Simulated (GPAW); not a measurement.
# O K ELNES/XANES of NaHO (P2_1) from DFT

Aim: the near-edge shape at the O K edge of NaHO (P2_1), and what the core hole does to it.

Calculated with GPAW 26.7.0; X-ray absorption from dipole matrix elements to empty bands, plane-wave PAW LDA.

## 1. The starting structure

It takes space group P2_1 (No. 4, monoclinic). The conventional cell has a = 3.426 Å, b = 3.346 Å, c = 5.295 Å, α = 90.00°, β = 107.30°, γ = 90.00°. Nearest to Na lie 5 O at 2.30 to 2.49 Å and 3 H at 2.37 to 2.56 Å. O has 2 H at 0.97 to 1.97 Å and 5 Na at 2.30 to 2.49 Å nearest. H has 2 O at 0.97 to 1.97 Å and 2 H at 1.84 Å and 3 Na at 2.37 to 2.56 Å nearest. Farther neighbours and most contacts between anions are not listed.

Structure file:

```cif
data_structure
_symmetry_space_group_name_H-M 'P 1'
_symmetry_Int_Tables_number 1
_cell_length_a 3.4259
_cell_length_b 3.3464
_cell_length_c 5.2952
_cell_angle_alpha 90.000
_cell_angle_beta 107.300
_cell_angle_gamma 90.000
_cell_volume 57.96
loop_
_atom_site_label
_atom_site_type_symbol
_atom_site_fract_x
_atom_site_fract_y
_atom_site_fract_z
_atom_site_occupancy
Na1 Na 0.84054 0.29660 0.69438 1
Na2 Na 0.15946 0.79660 0.30562 1
O3 O 0.63468 0.27380 0.23872 1
O4 O 0.36532 0.77380 0.76128 1
H5 H 0.54120 0.42955 0.07654 1
H6 H 0.45880 0.92955 0.92346 1
```

## 2. The field without a hole

The ground state comes first: it tells whether the system has a gap, which decides how the excited electron is treated.

Contents of scf.py:

```python
import numpy as np
from ase import Atoms
from ase.parallel import parprint, paropen
from gpaw import GPAW, PW, FermiDirac, Mixer, MixerDif, setup_paths
from gpaw.test import gen
setup_paths.insert(0, '.')
gen('O', name='nch1s', xcname='LDA', corehole=(1, 0, 0), write_xml=True)
from gpaw.mpi import world
world.barrier()

atoms = Atoms('Na2O2H2',
    cell=[[3.42586997, 0, 0],
     [0, 3.3464428, 0],
     [-1.57462326, 0, 5.05565968]],
    scaled_positions=[[0.84053563, 0.29660335, 0.69438083],
     [0.15946437, 0.79660335, 0.30561917],
     [0.63467916, 0.27380271, 0.23872416],
     [0.36532084, 0.77380271, 0.76127584],
     [0.54120049, 0.42955394, 0.07654379],
     [0.45879951, 0.92955394, 0.92345621]],
    pbc=True)
atoms.calc = calc = GPAW(legacy_gpaw=True, mode=PW(500), xc='LDA', setups={2: 'nch1s'},
    kpts={'size': (8, 7, 5), 'gamma': True}, occupations=FermiDirac(0.05),
    charge=0, mixer=Mixer(0.1, 5, 50), maxiter=150,
    convergence={'density': 0.0001}, txt='scf.txt')
energy = atoms.get_potential_energy() + calc.get_reference_energy()
ef = calc.get_fermi_level()
out = dict(energy=energy, fermi=ef, forces=atoms.get_forces().tolist())
parprint(f'all-electron energy {energy:.4f} eV, Fermi level {ef:.4f} eV')
ev = np.array([[calc.get_eigenvalues(k, s) for k in range(len(calc.get_ibz_k_points()))] for s in range(calc.get_number_of_spins())])
out['homo'], out['lumo'], out['counts'] = ev[ev < ef].max(), ev[ev > ef].min(), sorted(set((ev < ef).sum((0, 2)).tolist()))
out['filled'] = (ev[:, 0] < ef).sum(1).tolist()
import json
with paropen('out.json', 'w') as f:
    json.dump(out, f)
```

On the command line:

```bash
$ OMP_NUM_THREADS=1 mpirun -n 4 gpaw python scf.py
```

Numbers of over 12 decimals in the logs are rounded to 6 here.

The log of the run:

```text
Input parameters:
  convergence: {density: 0.0001}
  kpts: {gamma: True,
         size: (8, 7, 5)}
  maxiter: 150
  mixer: {backend: pulay,
          beta: 0.1,
          method: separate,
          nmaxold: 5,
          weight: 50}
  mode: {ecut: 500.0,
         name: pw}
  occupations: {fixmagmom: False,
                name: fermi-dirac,
                width: 0.05}
  setups: {2: nch1s}

Initialize ...

[... PAW data sets ...]

Reference energy: -12877.491142  # eV

Spin-paired calculation

[... convergence settings ...]
Symmetries present (total): 1
  [... symmetry matrices ...]

280 k-points: 8 x 7 x 5 Monkhorst-Pack grid + [1/16,0.000000,0.000000]
141 k-points in the irreducible part of the Brillouin zone
       k-points in crystal coordinates                weights
   0:     0.00000000    0.00000000    0.00000000          1/280
   1:     0.00000000    0.00000000    0.20000000          2/280
   2:     0.00000000    0.00000000    0.40000000          2/280
   3:     0.00000000    0.14285714   -0.40000000          2/280
   4:     0.00000000    0.14285714   -0.20000000          2/280
   5:     0.00000000    0.14285714    0.00000000          2/280
   6:     0.00000000    0.14285714    0.20000000          2/280
   7:     0.00000000    0.14285714    0.40000000          2/280
   8:     0.00000000    0.28571429   -0.40000000          2/280
   9:     0.00000000    0.28571429   -0.20000000          2/280
          ...
 140:     0.50000000    0.42857143    0.40000000          2/280

Wave functions: Plane wave expansion
  Cutoff energy: 500.000 eV
  Number of coefficients (min, max): 1457, 1488
  Pulay-stress correction: 0.000000 eV/Ang^3 (de/decut=0.000000)
  Using FFTW library
  Wavefunction extrapolation:
    Improved wavefunction reuse through dual PAW basis

Occupation numbers: Fermi-Dirac:
  width: 0.0500  # eV

Eigensolver
   Davidson(niter=2)

Densities:
  Coarse grid: 18*18*28 grid
  Fine grid: 36*36*56 grid
  Total Charge: 0.000000

Density mixing:
  Method: separate
  Backend: pulay
  Linear mixing parameter: 0.1
  old densities: 5
  Width of damping distribution: 1.1
  Damping of long wavelength oscillations: 50

[... Hamiltonian set-up ...]
Number of atoms: 6
Number of atomic orbitals: 24
Number of bands in calculation: 21
Number of valence electrons: 28
Bands to converge: occupied

... initialized

Initializing position-dependent things.

Density initialized from atomic densities
Creating initial wave functions:
  21 bands from LCAO basis set

         H
        O
           Na

        Na
           O
            H

Atomic positions and initial magnetic moments

Positions:
   0 Na     1.786178    0.992566    3.510553    ( 0.0000,  0.0000,  0.0000)
   1 Na     0.065069    2.665788    1.545107    ( 0.0000,  0.0000,  0.0000)
   2 O      1.798428    0.916265    1.206908    ( 0.0000,  0.0000,  0.0000)
   3 O      0.052819    2.589487    3.848752    ( 0.0000,  0.0000,  0.0000)
   4 H      1.733555    1.437478    0.386979    ( 0.0000,  0.0000,  0.0000)
   5 H      0.117692    3.110699    4.668680    ( 0.0000,  0.0000,  0.0000)

Unit cell:
           periodic     x           y           z      points  spacing
  1. axis:    yes    3.425870    0.000000    0.000000    18     0.1817
  2. axis:    yes    0.000000    3.346443    0.000000    18     0.1859
  3. axis:    yes   -1.574623    0.000000    5.055660    28     0.1806

  Lengths:   3.425870   3.346443   5.295199
  Angles:   90.000000 107.299593  90.000000

Effective grid spacing dv^(1/3) = 0.1856

iter:   1   -31.865973
iter:   2   -30.594215   -1.31  -0.97
iter:   3   -29.304343   -1.22  -1.07
iter:   4   -29.204635   -2.44  -1.36
iter:   5   -29.176792   -2.80  -1.63
iter:   6   -29.176607   -3.47  -2.54
iter:   7   -29.174458c  -3.75  -2.47
iter:   8   -29.174476c  -5.18  -3.08
iter:   9   -29.174143c  -4.58  -3.07
iter:  10   -29.174141c  -6.46  -3.81
iter:  11   -29.174142c  -7.01  -4.03c
iter:  12   -29.174140c  -6.49  -4.18c
iter:  13   -29.174139c  -7.47c -4.21c

Converged after 13 iterations.

Dipole moment: (0.000000, 1.696952, -0.000000) |e|*Ang

Energy contributions relative to reference atoms: (reference = -12877.491142)

Kinetic:        +26.946842
Potential:      -25.702024
External:        +0.000000
XC:             -30.408012
Entropy (-ST):   -0.000000
Local:           -0.010945
SIC:             +0.000000
--------------------------
Free energy:    -29.174139
Extrapolated:   -29.174139

Showing only first 2 kpts
 Kpt  Band  Eigenvalues  Occupancy
  0    12     -0.41550    2.00000
  0    13     -0.25587    2.00000
  0    14      3.32910    0.00000
  0    15      9.09112    0.00000

  1    12     -0.44759    2.00000
  1    13     -0.18532    2.00000
  1    14      3.77898    0.00000
  1    15      7.90613    0.00000

Fermi level: 0.94703

Gap: 3.424 eV
Transition (v -> c):
  (s=0, k=2, n=13, [0.00, 0.00, 0.40]) -> (s=0, k=0, n=14, [0.00, 0.00, 0.00])
Direct/indirect transitions are different
Direct gap: 3.585 eV
Transition at: (s=0, k=0, n=13, [0.00, 0.00, 0.00])

Forces in eV/Ang:
  0 Na   -0.00005    0.03153   -0.06010
  1 Na    0.00005    0.03153    0.06010
  2 O     0.04724   -0.47741    0.58664
  3 O    -0.04724   -0.47741   -0.58664
  4 H    -0.05190    0.44789   -0.70707
  5 H     0.05190    0.44789    0.70707
Scalar-relativistic atomic LDA calculation for O (Oxygen, Z=8)
Core hole in 1s state (1s occupation: 2.0)
300 radial gridpoints.
|------------------------------------------------|
|------------------------------------------------|
[... the atom generator's iteration count ...]

Energy contributions:
-------------------------
Kinetic:      +74.266897
XC:            -7.772280
Potential:   -141.018865
-------------------------
Total:        -74.524248

state      eigenvalue         ekin         rmax
-----------------------------------------------
1s^2.0 :   -18.772897    28.821965        0.130
2s^2.0 :    -0.872866     3.204810        0.874
2p^4.0 :    -0.337925     2.553337        0.813
-----------------------------------------------
(units: Bohr and Hartree)

Generating PAW setup
Kinetic energy of the core from tauc = 57.689706
Cutoffs:
rc(s)=1.300
rc(p)=1.130
rc(d)=1.170
rc(vbar)=1.300
rc(comp)=1.260
rc(nct)=1.300

Kinetic energy of the core states: 57.643930
Charge: 0.0
Core electrons: 2.0
Valence electrons: 6.0
Pseudo-core charge: 0.000776
Shape function alpha=6.299
Pseudo-electron charge 5.666261
state    eigenvalue         norm
--------------------------------
2s(2) :    -0.872866     1.079797
*s    :     0.127134
2p(4) :    -0.337925     0.876472
*p    :     0.662075
*d    :     0.000000
--------------------------------

Diagonalizing with gridspacing h=0.050

state   all-electron     PAW
-------------------------------
2s:      -0.872866    -0.873954
2p:      -0.337925    -0.341740
*d:                    0.050276
*f:                    0.077289
-------------------------------
all-electron energy -12906.6653 eV, Fermi level 0.9470 eV
```

It took 20 s on 4 MPI ranks of Arm Neoverse V2, shared host; peak memory 0.21 GiB.

The mesh shows a gap of 3.42 eV, so the hole is first treated in a charged cell, without the excited electron.

## 3. Spectrum without a core hole, O atom 3

Without a hole the spectrum is the empty density of states of the right symmetry on the absorber, weighted by matrix elements. It needs only the small cell and serves as the baseline. The data set with a hole of occupation 0 only carries the core orbital.

The absorber has 1 H at 0.97 Å, 3 Na at 2.30 to 2.38 Å and 2 Na at 2.46 to 2.49 Å (6-fold, site symmetry 1).

Contents of xas.py:

```python
import numpy as np
from ase import Atoms
from ase.parallel import parprint, paropen
from gpaw import GPAW, PW, FermiDirac, Mixer, MixerDif, setup_paths
from gpaw.test import gen
setup_paths.insert(0, '.')
gen('O', name='nch1s', xcname='LDA', corehole=(1, 0, 0), write_xml=True)
from gpaw.mpi import world
world.barrier()

atoms = Atoms('Na2O2H2',
    cell=[[3.42586997, 0, 0],
     [0, 3.3464428, 0],
     [-1.57462326, 0, 5.05565968]],
    scaled_positions=[[0.84053563, 0.29660335, 0.69438083],
     [0.15946437, 0.79660335, 0.30561917],
     [0.63467916, 0.27380271, 0.23872416],
     [0.36532084, 0.77380271, 0.76127584],
     [0.54120049, 0.42955394, 0.07654379],
     [0.45879951, 0.92955394, 0.92345621]],
    pbc=True)
atoms.calc = calc = GPAW(legacy_gpaw=True, mode=PW(500), xc='LDA', setups={2: 'nch1s'},
    kpts={'size': (8, 7, 5), 'gamma': True}, occupations=FermiDirac(0.02),
    charge=0, mixer=Mixer(0.1, 5, 50), maxiter=150,
    convergence={'density': 0.0001}, txt='scf.txt')
energy = atoms.get_potential_energy() + calc.get_reference_energy()
ef = calc.get_fermi_level()
out = dict(energy=energy, fermi=ef, forces=atoms.get_forces().tolist())
parprint(f'all-electron energy {energy:.4f} eV, Fermi level {ef:.4f} eV')
ev = np.array([[calc.get_eigenvalues(k, s) for k in range(len(calc.get_ibz_k_points()))] for s in range(calc.get_number_of_spins())])
out['homo'], out['lumo'], out['counts'] = ev[ev < ef].max(), ev[ev > ef].min(), sorted(set((ev < ef).sum((0, 2)).tolist()))
out['filled'] = (ev[:, 0] < ef).sum(1).tolist()

from ase.units import Ha
from gpaw.xas import dipole_matrix_elements
nb = int(calc.get_number_of_electrons() / 2) + 38
top = nb
nscf = calc.fixed_density(kpts={'size': (6, 6, 4), 'gamma': True},
    convergence={'eigenstates': 1.0}, txt='nscf.txt')
nscf.diagonalize_full_hamiltonian(nbands=nb)
cell = atoms.cell.array
ops = [cell.T @ U.T @ np.linalg.inv(cell.T) for U in nscf.wfs.kd.symmetry.op_scc]
filled = [14]  # bands filled in the ground state, by spin
E = np.arange(-25, 34, 0.1)
fwhm = np.interp(E, [4, 25], [0.9, 3.5])
Y, X, zero, highest = 0, 0, 1e9, 1e9
for spin in range(nscf.get_number_of_spins()):
    wfs = nscf.wfs
    A = dipole_matrix_elements(wfs.setups[2])
    eps = np.zeros((wfs.kd.nibzkpts, nb))
    d = np.zeros((3, A.shape[1], wfs.kd.nibzkpts, nb), complex)
    for kpt in wfs.kpt_u:
        if kpt.s == spin and 2 in kpt.P_ani:
            eps[kpt.k] = kpt.eps_n * Ha
            d[:, :, kpt.k] = (kpt.weight * wfs.nspins / 2) ** 0.5 * np.inner(A, kpt.P_ani[2])
    world.sum(eps)
    world.sum(d)
    T = np.einsum('amkn,bmkn->abkn', d, d.conj()).real
    T = sum(np.einsum('ai,ijkn,bj->abkn', R, T, R) for R in ops) / len(ops)
    empty = np.ones_like(eps, bool) & (np.arange(nb) >= filled[spin])
    zero, highest = min(zero, eps[empty].min()), min(highest, eps[:, top - 1].min())
    lines = [(eps, T, empty)] if spin == 0 else lines + [(eps, T, empty)]
for eps, T, empty in lines:
    f = np.einsum('aakn->akn', T).reshape(3, -1)
    x = eps.ravel() - zero
    w = np.interp(x, E, fwhm) / 2.35482
    g = np.exp(-0.5 * ((E[:, None] - x) / w) ** 2) / (w * (2 * np.pi) ** 0.5)
    Y = Y + (f * empty.ravel()) @ g.T
    X = X + (f * ~empty.ravel()) @ g.T
out.update(E=E.round(2).tolist(), xas=Y.tolist(), xes=X.tolist(), zero=zero, valid=highest - zero, nk=len(eps), nb=nb)
for i in range(0, len(E), 10):
    parprint(f'{E[i]:7.2f}', *(f'{v:10.3e}' for v in Y[:, i]))
import json
with paropen('out.json', 'w') as f:
    json.dump(out, f)
```

On the command line:

```bash
$ OMP_NUM_THREADS=1 mpirun -n 4 gpaw python xas.py
```

The log of the run:

```text
Input parameters:
  convergence: {density: 0.0001}
  kpts: {gamma: True,
         size: (8, 7, 5)}
  maxiter: 150
  mixer: {backend: pulay,
          beta: 0.1,
          method: separate,
          nmaxold: 5,
          weight: 50}
  mode: {ecut: 500.0,
         name: pw}
  occupations: {fixmagmom: False,
                name: fermi-dirac,
                width: 0.02}
  setups: {2: nch1s}

Initialize ...

[...]
*p    :     0.662075
*d    :     0.000000
--------------------------------

Diagonalizing with gridspacing h=0.050

state   all-electron     PAW
-------------------------------
2s:      -0.872866    -0.873954
2p:      -0.337925    -0.341740
*d:                    0.050276
*f:                    0.077289
-------------------------------
all-electron energy -12906.6653 eV, Fermi level 0.3520 eV
[...]
32.00  4.711e-05  6.679e-05  5.760e-05
  33.00  4.872e-05  6.600e-05  5.692e-05
[key lines of the parts left out:]
Converged after 13 iterations.
Dipole moment: (0.000000, 1.696952, -0.000000) |e|*Ang
Free energy:    -29.174139
Fermi level: 0.35202
```

Wall time 2.3 min (4 MPI ranks); peak memory 0.46 GiB.

The O K spectrum, O atom 3, no core hole (energy from the lowest empty level; intensity scaled to a mean of 1 over the first 20 eV; polarised curves are means over the symmetry-equivalent atoms):

```csv
E (eV),isotropic,ε ∥ x,ε ∥ y,ε ∥ z
-2.0,0.00,0.00,0.00,0.00
-1.5,0.00,0.00,0.00,0.00
-1.0,0.00,0.00,0.00,0.00
-0.5,0.00,0.00,0.00,0.00
0.0,0.01,0.01,0.01,0.02
0.5,0.06,0.05,0.05,0.09
1.0,0.16,0.14,0.14,0.19
1.5,0.26,0.23,0.22,0.34
2.0,0.39,0.36,0.32,0.49
2.5,0.61,0.65,0.60,0.59
3.0,0.69,0.75,0.64,0.70
3.5,0.80,0.92,0.69,0.80
4.0,1.28,1.64,1.03,1.15
4.5,1.25,1.58,0.87,1.30
5.0,1.12,1.22,0.84,1.31
5.5,1.46,1.22,1.36,1.80
6.0,2.04,1.34,2.23,2.56
6.5,2.39,1.56,2.69,2.91
7.0,2.45,1.81,2.64,2.90
7.5,2.22,1.63,2.46,2.57
8.0,1.77,1.16,2.17,1.98
8.5,1.33,0.78,1.79,1.42
9.0,1.05,0.61,1.50,1.04
9.5,0.91,0.62,1.26,0.85
10.0,0.89,0.76,1.03,0.86
10.5,0.90,0.93,0.84,0.93
11.0,0.88,1.05,0.68,0.91
11.5,0.85,1.12,0.60,0.83
12.0,0.88,1.18,0.64,0.82
12.5,0.96,1.19,0.77,0.91
13.0,1.02,1.13,0.90,1.04
13.5,1.02,1.00,0.95,1.12
14.0,0.97,0.84,0.93,1.13
14.5,0.90,0.72,0.88,1.10
15.0,0.84,0.66,0.82,1.05
15.5,0.80,0.64,0.75,1.01
16.0,0.76,0.65,0.67,0.95
16.5,0.71,0.65,0.60,0.87
17.0,0.68,0.67,0.56,0.79
17.5,0.68,0.73,0.58,0.72
18.0,0.72,0.82,0.65,0.69
18.5,0.79,0.93,0.75,0.69
19.0,0.89,1.05,0.87,0.74
19.5,0.98,1.16,0.97,0.82
20.0,1.06,1.23,1.04,0.91
20.5,1.10,1.26,1.06,0.98
21.0,1.11,1.24,1.05,1.03
21.5,1.09,1.18,1.02,1.05
22.0,1.05,1.09,1.00,1.06
22.5,1.01,0.99,0.98,1.05
23.0,0.97,0.89,0.97,1.06
23.5,0.94,0.81,0.95,1.07
24.0,0.93,0.75,0.93,1.10
24.5,0.91,0.71,0.90,1.12
25.0,0.89,0.68,0.86,1.14
25.5,0.86,0.66,0.80,1.13
26.0,0.82,0.63,0.73,1.10
26.5,0.77,0.60,0.67,1.05
27.0,0.71,0.55,0.60,0.97
27.5,0.65,0.51,0.56,0.88
28.0,0.60,0.47,0.53,0.80
28.5,0.57,0.44,0.53,0.72
29.0,0.55,0.43,0.55,0.67
29.5,0.55,0.44,0.58,0.63
30.0,0.56,0.45,0.62,0.61
30.5,0.59,0.48,0.67,0.61
31.0,0.61,0.50,0.71,0.63
31.5,0.64,0.52,0.75,0.65
32.0,0.66,0.54,0.77,0.66
```

Main maxima below 24 eV (height): 4.2 eV (1.34), 6.9 eV (2.46), 13.2 eV (1.03) and 20.9 eV (1.11). A K edge sees empty p states on the absorber.

The same matrix elements for filled bands give the O K emission of O atom 3 (ground-state approximation; energy from the lowest empty level, largest value 1):

```csv
E (eV),emission
-24.00,0.00
-23.25,0.00
-22.50,0.00
-21.75,0.00
-21.00,0.01
-20.25,0.02
-19.50,0.01
-18.75,0.00
-18.00,0.00
-17.25,0.00
-16.50,0.00
-15.75,0.00
-15.00,0.00
-14.25,0.00
-13.50,0.00
-12.75,0.00
-12.00,0.00
-11.25,0.00
-10.50,0.00
-9.75,0.00
-9.00,0.03
-8.25,0.33
-7.50,0.27
-6.75,0.04
-6.00,0.02
-5.25,0.22
-4.50,0.84
-3.75,0.75
-3.00,0.07
-2.25,0.00
-1.50,0.00
-0.75,0.00
0.00,0.00
0.75,0.00
1.50,0.00
2.25,0.00
3.00,0.00
```

Emission maxima: -8.0 eV (0.39) and -4.2 eV (1.00).

## 4. Supercell without a hole, the energy reference

The photon energy needs a difference of total energies, so the cell and mesh of the coming hole run are first run without a hole.

Contents of scf.py:

```python
import numpy as np
from ase import Atoms
from ase.parallel import parprint, paropen
from gpaw import GPAW, PW, FermiDirac, Mixer, MixerDif, setup_paths
from gpaw.test import gen
setup_paths.insert(0, '.')
gen('O', name='nch1s', xcname='LDA', corehole=(1, 0, 0), write_xml=True)
from gpaw.mpi import world
world.barrier()

atoms = Atoms('Na8O8H8',
    cell=[[-1.85124672, 3.3464428, -5.05565968],
     [1.85124672, 3.3464428, 5.05565968],
     [5.00049323, 0, -5.05565968]],
    scaled_positions=[[0.76457256, 0.53203079, 0.0730774],
     [0.26457256, 0.03203079, 0.0730774],
     [0.51457256, 0.78203079, 0.5730774],
     [0.01457256, 0.28203079, 0.5730774],
     [0.28203079, 0.51457256, 0.9269226],
     [0.78203079, 0.01457256, 0.9269226],
     [0.03203079, 0.76457256, 0.4269226],
     [0.53203079, 0.26457256, 0.4269226],
     [0.91855053, 0.35525218, 0.1979775],
     [0.41855053, 0.85525218, 0.1979775],
     [0.66855053, 0.60525218, 0.6979775],
     [0.16855053, 0.10525219, 0.6979775],
     [0.10525218, 0.66855053, 0.8020225],
     [0.60525218, 0.16855052, 0.8020225],
     [0.85525218, 0.91855053, 0.3020225],
     [0.35525218, 0.41855052, 0.3020225],
     [0.0603409, 0.36921304, 0.23232835],
     [0.5603409, 0.86921304, 0.23232835],
     [0.8103409, 0.61921304, 0.73232835],
     [0.3103409, 0.11921304, 0.73232835],
     [0.11921304, 0.8103409, 0.76767165],
     [0.61921304, 0.3103409, 0.76767165],
     [0.86921304, 0.0603409, 0.26767165],
     [0.36921304, 0.5603409, 0.26767165]],
    pbc=True)
atoms.calc = calc = GPAW(legacy_gpaw=True, mode=PW(500), xc='LDA', setups={8: 'nch1s'},
    kpts={'size': (3, 3, 3), 'gamma': True}, occupations=FermiDirac(0.02),
    charge=0, mixer=Mixer(0.1, 5, 50), maxiter=150,
    convergence={'density': 0.0001}, txt='scf.txt')
energy = atoms.get_potential_energy() + calc.get_reference_energy()
ef = calc.get_fermi_level()
out = dict(energy=energy, fermi=ef, forces=atoms.get_forces().tolist())
parprint(f'all-electron energy {energy:.4f} eV, Fermi level {ef:.4f} eV')
ev = np.array([[calc.get_eigenvalues(k, s) for k in range(len(calc.get_ibz_k_points()))] for s in range(calc.get_number_of_spins())])
out['homo'], out['lumo'], out['counts'] = ev[ev < ef].max(), ev[ev > ef].min(), sorted(set((ev < ef).sum((0, 2)).tolist()))
out['filled'] = (ev[:, 0] < ef).sum(1).tolist()
import json
with paropen('out.json', 'w') as f:
    json.dump(out, f)
```

On the command line:

```bash
$ OMP_NUM_THREADS=1 mpirun -n 4 gpaw python scf.py
```

The log of the run:

```text
Input parameters:
  convergence: {density: 0.0001}
  kpts: {gamma: True,
         size: (3, 3, 3)}
  maxiter: 150
  mixer: {backend: pulay,
          beta: 0.1,
          method: separate,
          nmaxold: 5,
          weight: 50}
  mode: {ecut: 500.0,
         name: pw}
  occupations: {fixmagmom: False,
                name: fermi-dirac,
                width: 0.02}
  setups: {8: nch1s}

Initialize ...

[...]
--------------------------------
2s(2) :    -0.872866     1.079797
*s    :     0.127134
2p(4) :    -0.337925     0.876472
*p    :     0.662075
*d    :     0.000000
--------------------------------

Diagonalizing with gridspacing h=0.050

state   all-electron     PAW
-------------------------------
2s:      -0.872866    -0.873954
2p:      -0.337925    -0.341740
*d:                    0.050276
*f:                    0.077289
-------------------------------
all-electron energy -51626.6546 eV, Fermi level 0.3611 eV
[key lines of the parts left out:]
Converged after 14 iterations.
Dipole moment: (-0.000001, -1.214596, 0.000001) |e|*Ang
Free energy:   -116.690045
Fermi level: 0.36108
```

It took 47 s on 4 MPI ranks; peak memory 0.37 GiB; 3.1 min of CPU time.

Reference energy: -51626.655 eV with the cores included.

(Continued in part 2 of 2.)

[Banner, clock and machine lines of the logs are left out without a mark of their own.]

[Logs are printed without paths, hosts, clocks, repeated set-up lines and the standing remarks that a program may print on its own settings, such as how far it seeks lower states.]

[Hosts, paths, dates, database ids (printed as entryN), source tags and the programs' standing remarks are cut or masked in the printed files.]

[Lists of maxima count a maximum above −3 eV only where it reaches 4 % of the highest in the window and stands out from its surroundings by 2 % of it (1.5 % where it reaches 55 %); shoulders and weaker maxima are passed over, and of the rest the first, up to two pre-edge ones and the few strongest are named.]
